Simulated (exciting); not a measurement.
**CaS (Oldhamite): the S L₂,₃ edge from the Bethe–Salpeter equation**

Aim: the S L₂,₃ absorption edge of CaS (Oldhamite) with the electron–hole interaction treated explicitly, and what each term of the kernel does.

Program: exciting sodium. Level of theory: X-ray absorption, core-level Bethe-Salpeter equation, exchange and statically screened direct term, Tamm-Dancoff, all-electron LAPW+lo LDA. Results are calculated unless marked as measured.

The database entry behind the starting cell differs from later determinations by our own check (0.1 to 0.3 % short, probably kX units), so it need not match the best structure at ambient conditions.

### 1. Set-up

It takes space group Fm-3m (No. 225, cubic). Conventional cell: a = 5.686 Å, b = 5.686 Å, c = 5.686 Å, α = 90.00°, β = 90.00°, γ = 90.00°. Nearest to Ca lie 6 S at 2.84 Å. Nearest to S lie 6 Ca at 2.84 Å. Farther neighbours and most contacts between anions are not listed.

As a file:

```
Ca S
1.0
     0.00000    2.84300    2.84300
     2.84300    0.00000    2.84300
     2.84300    2.84300    0.00000
Ca S
1 1
Direct
  0.00000 0.00000 0.00000
  0.50000 0.50000 0.50000
```

Differences between curves are given as r.m.s. difference over r.m.s. height.

### 2. The self-consistent potential

The species files are the program's own, with muffin-tin radii set in the input.

The input, input.xml:

```
<input>
  <title>CaS</title>
  <structure speciespath="." autormt="false" epslat="1.0e-5">
    <crystal>
      <basevect>0.0000000000 5.3724913713 5.3724913713</basevect>
      <basevect>5.3724913713 0.0000000000 5.3724913713</basevect>
      <basevect>5.3724913713 5.3724913713 0.0000000000</basevect>
    </crystal>
    <species speciesfile="Ca.xml" rmt="2.464">
      <atom coord="0.0000000000 0.0000000000 0.0000000000"/>
    </species>
    <species speciesfile="S.xml" rmt="2.300">
      <atom coord="0.5000000000 0.5000000000 0.5000000000"/>
    </species>
  </structure>
  <groundstate do="fromscratch" xctype="LDA_PW" ngridk="4 4 4" rgkmax="7" gmaxvr="14" nempty="8" swidth="0.001" maxscl="100" epsengy="1e-5"/>
</input>
```

The run is started by

```
OMP_NUM_THREADS=1 mpirun -n 2 exciting
```

Numbers of over 12 decimals in the logs are rounded to 6 here.

The program printed:

```text
EXCITING SODIUM started
********************************************************************************
* Ground-state run starting from atomic densities                              *
********************************************************************************
+ Starting initialization                                                      +
[... lattice and species ...]
 Spin treatment                             :    spin-unpolarised
 Number of Bravais lattice symmetries       :      48
[...]
+ Self-consistent loop stopped                                                 +
 STATE.OUT is written
********************************************************************************
* Groundstate module stopped                                                   *
********************************************************************************
 Total time spent (seconds)                 :         9.65
- CAUTION! Warnings have been written in file WARNING.OUT !                    -
| EXCITING SODIUM stopped                                                      =
[key lines of the parts left out:]
Total energy                               :     -1076.94605648
Fermi energy                               :         0.14705000
```

Wall time 10 s (2 MPI ranks of Arm Neoverse V1, shared host).

The warnings file holds hints only, no warning.

The mesh shows a gap of 2.14 eV. Core levels (Dirac, from the valence top):

```
atom  level  energy (eV)
  Ca  1s1/2      -3929.5
  Ca  2s1/2       -404.9
  Ca  2p1/2       -328.8
  Ca  2p3/2       -325.1
   S  1s1/2      -2388.6
   S  2s1/2       -202.6
   S  2p1/2       -149.1
   S  2p3/2       -147.9
```

### 3. A richer basis for the empty states

Each species file gets more local orbitals, built from u and its energy derivative at 0.15 Ha and u at 0.9 Ha.

input.xml is that of step 2.

The input, SPECIES.xml, added lines:

```
<lo l="L">  <!-- L = 0, 1, 2 -->
  <wf matchingOrder="0" trialEnergy="0.1500" searchE="false"/>
  <wf matchingOrder="1" trialEnergy="0.1500" searchE="false"/>
  <wf matchingOrder="0" trialEnergy="0.9000" searchE="false"/>
</lo>
```

The run is started by

```
OMP_NUM_THREADS=1 mpirun -n 2 exciting
```

The program printed:

```text
EXCITING SODIUM started
********************************************************************************
* Ground-state run starting from atomic densities                              *
********************************************************************************
+ Starting initialization                                                      +
[... lattice and species ...]
 Spin treatment                             :    spin-unpolarised
 Number of Bravais lattice symmetries       :      48
[...]
+ Self-consistent loop stopped                                                 +
 STATE.OUT is written
********************************************************************************
* Groundstate module stopped                                                   *
********************************************************************************
 Total time spent (seconds)                 :        10.46
- CAUTION! Warnings have been written in file WARNING.OUT !                    -
| EXCITING SODIUM stopped                                                      =
[key lines of the parts left out:]
Total energy                               :     -1076.94647486
Fermi energy                               :         0.14725885
```

Run time: 12 s. Hardware: 2 MPI ranks.

Against the first ground state the total energy moves by -6 meV an atom and the gap by 0.00 eV.

### 4. Screening, kernels and BSE for S atom 2

The absorber has 6 Ca at 2.84 Å (octahedral, site symmetry m-3m).

Changes to input.xml since step 3:

```diff
@@ -15,3 +15,19 @@
   </structure>
-  <groundstate do="fromscratch" xctype="LDA_PW" ngridk="4 4 4" rgkmax="7" gmaxvr="14" nempty="8" swidth="0.001" maxscl="100" epsengy="1e-5"/>
+  <groundstate do="skip" xctype="LDA_PW" ngridk="4 4 4" rgkmax="7" gmaxvr="14" nempty="8" swidth="0.001" maxscl="100" epsengy="1e-5"/>
+  <xs xstype="BSE" ngridk="3 3 3" ngridq="3 3 3" vkloff="0.097 0.273 0.493" rgkmax="7" nempty="27" gqmax="3" lmaxapwwf="5" lmaxemat="3" broad="0.01654" tevout="true">
+    <energywindow intv="5.069 6.733" points="452"/>
+    <screening screentype="full" nempty="45"/>
+    <BSE xas="true" xasspecies="2" xasatom="1" xasedge="L23" bsetype="singlet" nstlxas="1 23"/>
+    <qpointset>
+      <qpoint>0 0 0</qpoint>
+    </qpointset>
+    <plan>
+      <doonly task="xsgeneigvec"/>
+      <doonly task="writepmatxs"/>
+      <doonly task="scrgeneigvec"/>
+      <doonly task="scrwritepmat"/>
+      <doonly task="screen"/>
+      <doonly task="scrcoulint"/>
+    </plan>
+  </xs>
 </input>
```

The input, input.xml for the exchange start (cutoff and plan only):

```
  gqmax="2.5"
  <plan>
    <doonly task="exccoulint"/>
  </plan>
```

The input, input.xml for the last start (plan only):

```
  <plan>
    <doonly task="bse"/>
  </plan>
```

The run is started by

```
OMP_NUM_THREADS=1 mpirun -n 2 exciting
OMP_NUM_THREADS=1 mpirun -n 2 exciting
OMP_NUM_THREADS=2 exciting
```

The program printed:

```text
| EXCITING SODIUM started for task xsgeneigvec ( 301)                          =
One-shot GS runs for BSE calculations
One-shot GS runs for k+qmt/2 grids
Info(xsgeneigvec): Generating eigenvectors for Q-point      1
Info(xsgeneigvec): Generation of eigenvectors finished
| EXCITING SODIUM started for task writepmatxs ( 320)                          =
Info(writepmatxs): Momentum matrix elements finished
| EXCITING SODIUM started for task scrgeneigvec ( 401)                         =
One-shot GS runs for BSE calculations
One-shot GS runs for k+qmt/2 grids
[...]
Info(setup_bse_block): Setting up RR part of hamiltonian
Info(setup_bse_block): Singlet spin state
Info(bse): Diagonalizing RR Hamiltonian (TDA)
Info(bse): Invoking Lapack routine ZHEEVR
      3726 eigen solutions found in the interval:
         i1=       1 i2=    3726
Info(bse): Writing excition energies and oscillator strengths to text file.
Info(makespectrum_dist): Making spectrum using formula for coupling with time reversed AR basis.
Info(makespectrum_dist): Using formalism for vanishing momentum transfer.
Info(writederived): Writing quantities derived from the macroscopic dielectric function.
Info(bselauncher): Spectrum finished for iqmt=  1
Info(bselauncher): All done for BSE type singlet
```

The job ended after 8.2 min (2 MPI ranks).

Wall time by task: xsgeneigvec 2.4 s, writepmatxs 4.2 s, scrgeneigvec 1.6 s, scrwritepmat 1.6 s, screen 12 s, scrcoulint 58 s, exccoulint 5.8 min, bse 55 s.

The S L₂,₃ spectrum of S atom 2 (energy from the Kohn–Sham onset, core level to the lowest empty state found on the meshes used, 149.94 eV; the ground-state mesh sets it, and the shifted mesh has its lowest transition 0.23 eV above it; Im ε scaled to the maximum of the singlet run; cut below the end of the band set):

```
E (eV)  Im ε
  -2.5  0.03
  -2.0  0.03
  -1.5  0.04
  -1.0  0.06
  -0.5  0.10
   0.0  0.17
   0.5  0.25
   1.0  0.40
   1.5  0.45
   2.0  0.52
   2.5  0.51
   3.0  0.45
   3.5  0.38
   4.0  0.34
   4.5  0.32
   5.0  0.32
   5.5  0.37
   6.0  0.47
   6.5  0.57
   7.0  0.69
   7.5  0.70
   8.0  0.68
   8.5  0.68
   9.0  0.73
   9.5  0.90
  10.0  0.97
  10.5  0.94
  11.0  0.96
  11.5  0.97
  12.0  0.83
  12.5  0.79
  13.0  0.71
  13.5  0.74
  14.0  0.82
  14.5  0.77
  15.0  0.84
  15.5  0.92
  16.0  0.77
  16.5  0.67
  17.0  0.64
  17.5  0.58
  18.0  0.52
  18.5  0.58
  19.0  0.64
  19.5  0.70
  20.0  0.80
  20.5  0.75
  21.0  0.70
  21.5  0.68
```

Maxima (height): 2.1 eV (0.53), 7.3 eV (0.70), 9.9 eV (0.97), 11.2 eV (1.00), 14.0 eV (0.83), 15.4 eV (0.92) and 20.1 eV (0.80).

The Hamiltonian has 3726 rows. The lowest groups of eigenvalues and the brightest ones, on the scale above (the program counts from the shifted mesh's onset, 0.23 eV higher). Core spinors bring spin-forbidden partners, so dark means forbidden by spin or by symmetry, and the shifted mesh splits states that symmetry would keep together:

```
energy (eV)  states within 10 meV  relative strength
     -0.477                     4               0.13
      0.037                     4               0.26
      0.074                     4               0.22
      0.295                     4              0.049
      0.369                     4               0.13
      0.457                     4               0.11
      9.463                     6               0.90
      9.605                     4               0.88
     10.281                     6               0.98
     13.979                     6               1.00
     14.014                     4               0.75
     15.240                    10               0.91
     19.288                     4               0.77
```

### 5. Independent particles

Changes to input.xml since step 4:

```diff
@@ -19,3 +19,3 @@
     <screening screentype="full" nempty="45"/>
-    <BSE xas="true" xasspecies="2" xasatom="1" xasedge="L23" bsetype="singlet" nstlxas="1 23"/>
+    <BSE xas="true" xasspecies="2" xasatom="1" xasedge="L23" bsetype="IP" nstlxas="1 23"/>
     <qpointset>
@@ -24,8 +24,3 @@
     <plan>
-      <doonly task="xsgeneigvec"/>
-      <doonly task="writepmatxs"/>
-      <doonly task="scrgeneigvec"/>
-      <doonly task="scrwritepmat"/>
-      <doonly task="screen"/>
-      <doonly task="scrcoulint"/>
+      <doonly task="bse"/>
     </plan>
```

The run is started by

```
OMP_NUM_THREADS=2 exciting
```

The program printed:

```text
| EXCITING SODIUM started for task bse ( 445)                                  =
Info(bselauncher): Init time:    0.575057
Info(bselauncher): Setting up and diagonalizing BSE Hamiltonian.
Info(bselauncher): Using momentum transfer vectors from list :   1 to  1
Info(bselauncher): Distributing qmt-points over   1 processes.
Info(bselauncher): BSE type: IP
Info(bselauncher): Momentum transfer list index: iqmt=  1
Info(bselauncher): Momentum transfer: vqmtl=   0.000   0.000   0.000
Info(bse): Inspecting occupations...
Info(setranges_modxs): Number of non-reduced k-points:       27
[...]
highest unoccupied state:  31
  Opening gap with a scissor of:      0.000/H      0.000/eV
Info(select_transitions): Number of participating transitions:    3726
Info(bse): Selecting transitions...
Info(bse):bsegap (eV):   150.173989
Info(bse): IP requested, nothing much to do
Info(bse): Writing excition energies and oscillator strengths to text file.
Info(makespectrum_dist): Making spectrum using formula for coupling with time reversed AR basis.
Info(makespectrum_dist): Using formalism for vanishing momentum transfer.
Info(writederived): Writing quantities derived from the macroscopic dielectric function.
Info(bselauncher): Spectrum finished for iqmt=  1
Info(bselauncher): All done for BSE type IP
```

Elapsed: 1.5 s, on 2 threads.

Maxima (height): 8.7 eV (0.41), 11.1 eV (0.72), 12.2 eV (0.89), 16.5 eV (1.01) and 21.0 eV (0.97); 1 lower ones aren't listed. The spectrum differs from the singlet run by 38 % r.m.s. The highest maximum lies at 16.5 eV (1.01), against 11.2 eV (1.00).

### 6. Exchange alone

Changes to input.xml since step 5:

```diff
@@ -19,3 +19,3 @@
     <screening screentype="full" nempty="45"/>
-    <BSE xas="true" xasspecies="2" xasatom="1" xasedge="L23" bsetype="IP" nstlxas="1 23"/>
+    <BSE xas="true" xasspecies="2" xasatom="1" xasedge="L23" bsetype="RPA" nstlxas="1 23"/>
     <qpointset>
```

The run is started by

```
OMP_NUM_THREADS=2 exciting
```

The program printed:

```text
| EXCITING SODIUM started for task bse ( 445)                                  =
Info(bselauncher): Init time:    0.572149
Info(bselauncher): Setting up and diagonalizing BSE Hamiltonian.
Info(bselauncher): Using momentum transfer vectors from list :   1 to  1
Info(bselauncher): Distributing qmt-points over   1 processes.
Info(bselauncher): BSE type: RPA
Info(bselauncher): Momentum transfer list index: iqmt=  1
Info(bselauncher): Momentum transfer: vqmtl=   0.000   0.000   0.000
Info(bse): Inspecting occupations...
Info(setranges_modxs): Number of non-reduced k-points:       27
[...]
Info(setup_bse_block): Setting up RR part of hamiltonian
Info(setup_bse_block): Using RPA approximation
Info(bse): Diagonalizing RR Hamiltonian (TDA)
Info(bse): Invoking Lapack routine ZHEEVR
      3726 eigen solutions found in the interval:
         i1=       1 i2=    3726
Info(bse): Writing excition energies and oscillator strengths to text file.
Info(makespectrum_dist): Making spectrum using formula for coupling with time reversed AR basis.
Info(makespectrum_dist): Using formalism for vanishing momentum transfer.
Info(writederived): Writing quantities derived from the macroscopic dielectric function.
Info(bselauncher): Spectrum finished for iqmt=  1
Info(bselauncher): All done for BSE type RPA
```

Elapsed: 58 s, on 2 threads.

Maxima (height): 4.2 eV (0.31), 8.7 eV (0.38), 12.2 eV (0.84), 13.2 eV (0.81) and 16.6 eV (0.99). Against the independent-particle run the r.m.s. difference is 4 %.

### 7. Coarser mesh

Changed against the first singlet run: k mesh from 3×3×3 to 2×2×2.

Changes to input.xml since step 6:

```diff
@@ -16,6 +16,6 @@
   <groundstate do="skip" xctype="LDA_PW" ngridk="4 4 4" rgkmax="7" gmaxvr="14" nempty="8" swidth="0.001" maxscl="100" epsengy="1e-5"/>
-  <xs xstype="BSE" ngridk="3 3 3" ngridq="3 3 3" vkloff="0.097 0.273 0.493" rgkmax="7" nempty="27" gqmax="3" lmaxapwwf="5" lmaxemat="3" broad="0.01654" tevout="true">
+  <xs xstype="BSE" ngridk="2 2 2" ngridq="2 2 2" vkloff="0.097 0.273 0.493" rgkmax="7" nempty="27" gqmax="3" lmaxapwwf="5" lmaxemat="3" broad="0.01654" tevout="true">
     <energywindow intv="5.069 6.733" points="452"/>
     <screening screentype="full" nempty="45"/>
-    <BSE xas="true" xasspecies="2" xasatom="1" xasedge="L23" bsetype="RPA" nstlxas="1 23"/>
+    <BSE xas="true" xasspecies="2" xasatom="1" xasedge="L23" bsetype="singlet" nstlxas="1 23"/>
     <qpointset>
@@ -24,3 +24,8 @@
     <plan>
-      <doonly task="bse"/>
+      <doonly task="xsgeneigvec"/>
+      <doonly task="writepmatxs"/>
+      <doonly task="scrgeneigvec"/>
+      <doonly task="scrwritepmat"/>
+      <doonly task="screen"/>
+      <doonly task="scrcoulint"/>
     </plan>
```

The input, input.xml for the exchange start (cutoff and plan only):

```
  gqmax="2.5"
  <plan>
    <doonly task="exccoulint"/>
  </plan>
```

The input, input.xml for the last start (plan only):

```
  <plan>
    <doonly task="bse"/>
  </plan>
```

The run is started by

```
OMP_NUM_THREADS=1 mpirun -n 2 exciting
OMP_NUM_THREADS=1 mpirun -n 2 exciting
OMP_NUM_THREADS=2 exciting
```

The program printed:

```text
| EXCITING SODIUM started for task xsgeneigvec ( 301)                          =
One-shot GS runs for BSE calculations
One-shot GS runs for k+qmt/2 grids
Info(xsgeneigvec): Generating eigenvectors for Q-point      1
Info(xsgeneigvec): Generation of eigenvectors finished
| EXCITING SODIUM started for task writepmatxs ( 320)                          =
Info(writepmatxs): Momentum matrix elements finished
| EXCITING SODIUM started for task scrgeneigvec ( 401)                         =
One-shot GS runs for BSE calculations
One-shot GS runs for k+qmt/2 grids
[...]
Info(setup_bse_block): Setting up RR part of hamiltonian
Info(setup_bse_block): Singlet spin state
Info(bse): Diagonalizing RR Hamiltonian (TDA)
Info(bse): Invoking Lapack routine ZHEEVR
      1104 eigen solutions found in the interval:
         i1=       1 i2=    1104
Info(bse): Writing excition energies and oscillator strengths to text file.
Info(makespectrum_dist): Making spectrum using formula for coupling with time reversed AR basis.
Info(makespectrum_dist): Using formalism for vanishing momentum transfer.
Info(writederived): Writing quantities derived from the macroscopic dielectric function.
Info(bselauncher): Spectrum finished for iqmt=  1
Info(bselauncher): All done for BSE type singlet
```

Wall time 2.1 min (2 MPI ranks).

Wall time by task: xsgeneigvec 2.3 s, writepmatxs 2.3 s, scrgeneigvec 1.3 s, scrwritepmat 1.5 s, screen 5.2 s, scrcoulint 8 s, exccoulint 1.7 min, bse 2.3 s.

These settings are cheaper. The spectrum differs from the singlet run by 10 % r.m.s. The highest maximum lies at 10.8 eV (1.02), against 11.2 eV (1.00). The first bright state moves from -0.48 to -0.39 eV. The lowest bare transition of this run lies at 0.73 eV, against 0.23. A coarse mesh samples few band energies, and it inflates the long-range part of the attraction.

```
E (eV)  first run  this run
  -2.0       0.03      0.03
  -1.0       0.06      0.06
   0.0       0.17      0.17
   1.0       0.40      0.34
   2.0       0.52      0.53
   3.0       0.45      0.45
   4.0       0.34      0.34
   5.0       0.32      0.29
   6.0       0.47      0.50
   7.0       0.69      0.71
   8.0       0.68      0.68
   9.0       0.73      0.76
  10.0       0.97      0.88
  11.0       0.96      0.99
  12.0       0.83      0.84
  13.0       0.71      0.66
  14.0       0.82      0.91
  15.0       0.84      1.02
  16.0       0.77      0.78
  17.0       0.64      0.57
  18.0       0.52      0.50
  19.0       0.64      0.66
  20.0       0.80      0.90
  21.0       0.70      0.75
```

### 8. The levels of theory side by side

```
  level  curve passes 0.15 (eV)  highest maximum (eV)  its height
     IP                     2.2                  16.5        1.01
    RPA                     2.3                  16.6        0.99
singlet                    -0.1                  11.2        1.00
```

```
E (eV)    IP   RPA  singlet
  -2.0  0.01  0.01     0.03
  -1.0  0.02  0.02     0.06
   0.0  0.03  0.03     0.17
   1.0  0.06  0.06     0.40
   2.0  0.13  0.12     0.52
   3.0  0.23  0.22     0.45
   4.0  0.32  0.31     0.34
   5.0  0.30  0.29     0.32
   6.0  0.25  0.24     0.47
   7.0  0.27  0.26     0.69
   8.0  0.36  0.34     0.68
   9.0  0.41  0.38     0.73
  10.0  0.44  0.41     0.97
  11.0  0.71  0.66     0.96
  12.0  0.84  0.79     0.83
  13.0  0.84  0.81     0.71
  14.0  0.70  0.68     0.82
  15.0  0.73  0.71     0.84
  16.0  0.83  0.80     0.77
  17.0  0.94  0.94     0.64
  18.0  0.85  0.86     0.52
  19.0  0.64  0.65     0.64
  20.0  0.71  0.70     0.80
  21.0  0.97  0.97     0.70
```

### 9. Results

| Property | Result |
| --- | --- |
| absorber and edge | S L₂,₃, atom 2 |
| surroundings | 6 Ca at 2.84 Å (octahedral, site symmetry m-3m) |
| first bright state | -0.48 eV from the Kohn–Sham onset, on this mesh |
| highest maximum | 11.2 eV |
| cost of the BSE run | 8.2 min on 2 MPI ranks of Arm Neoverse V1, shared host; the last task ran on as many threads |

In words: Is a core exciton bound? Undecided on this mesh: the first bright state (over 5 % of the brightest) lies at -0.48 eV from the Kohn–Sham onset and at -0.71 eV from the lowest bare transition of its own mesh. Exchange alone changes the independent-particle spectrum by 4 % r.m.s. Binding energies aren't converged on 27 k points, and fine structure above the first lines is partly noise of the mesh. The kernel cutoff is low for a compact core orbital, so the effect of exchange is a lower bound. The zero comes from the unshifted 4×4×4 ground-state mesh; it is exact only where the band minimum lies on that mesh. The conduction states carry no spin here, so the exchange coupling to the spinor core hole is only partly held. The Kohn–Sham onset, 150 eV, is no photon energy (tabulated edge of the element: 162.5 eV): the scale needs a rigid shift. No quasiparticle correction widens the gap or stretches the bands. Vibrations and energy-dependent lifetimes are left out. The structure is a published determination, not relaxed.

[Banner, clock and machine lines of the logs are left out without a mark of their own.]

[Logs are printed without paths, hosts, clocks, repeated set-up lines and the standing remarks that a program may print on its own settings, such as how far it seeks lower states.]

[Hosts, paths, dates, database ids (printed as entryN), source tags and the programs' standing remarks are cut or masked in the printed files.]
